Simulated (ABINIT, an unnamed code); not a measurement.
An input for the unnamed code (Li3OBr (Pm-3m)):

```yaml
crystal:
  lattice:
    - [3.948643, 0.0, 0.0]
    - [0.0, 3.948643, 0.0]
    - [0.0, 0.0, 3.948643]
  atoms:
    - { symbol: Li, position: [0.5, 0.0, 0.0] }
    - { symbol: Li, position: [0.0, 0.0, 0.5] }
    - { symbol: Li, position: [0.0, 0.5, 0.0] }
    - { symbol: Br, position: [0.5, 0.5, 0.5] }
    - { symbol: O, position: [0.0, 0.0, 0.0] }
kpoints:
  mp_grid: { grid: [6, 6, 6] }
hamiltonian:
  xc: lda
scf:
  occupations: { method: fixed }
dielectric: {}
```

```sh
dft run input.yaml --threads 1 --pin off --max-ram 1382MiB --backend cpu --events-out ev --progress --plain --runs-dir out
```

Q: How long will it take on 1 thread of Arm Neoverse V1, shared host, and how much memory?

It took 24 s; on shared hardware allow 12 s to 49 s. Peak host memory was 0.43 GiB.

[Paths, hosts, dates, memory and timing lines, banners, echoed tables and standing remarks are left out of the program output.]

[Logs are printed without paths, hosts, clocks, repeated set-up lines and the standing remarks that a program may print on its own settings, such as how far it seeks lower states.]

[Runs of the session that timed out or met a known fault of the program may be left out.]

[Hosts, paths, dates, database ids (printed as entryN), source tags and the programs' standing remarks are cut or masked in the printed files.]

[G0W0 gaps are taken among the corrected bands and points alone; a level outside them can change the order at an edge.]

[Where the unnamed code stands beside ABINIT at settings called matched, ABINIT's density can come from a denser mesh and the files from another edition; pairs whose starting gaps differed by over 0.03 eV were left out, so agreement reads better than it is.]
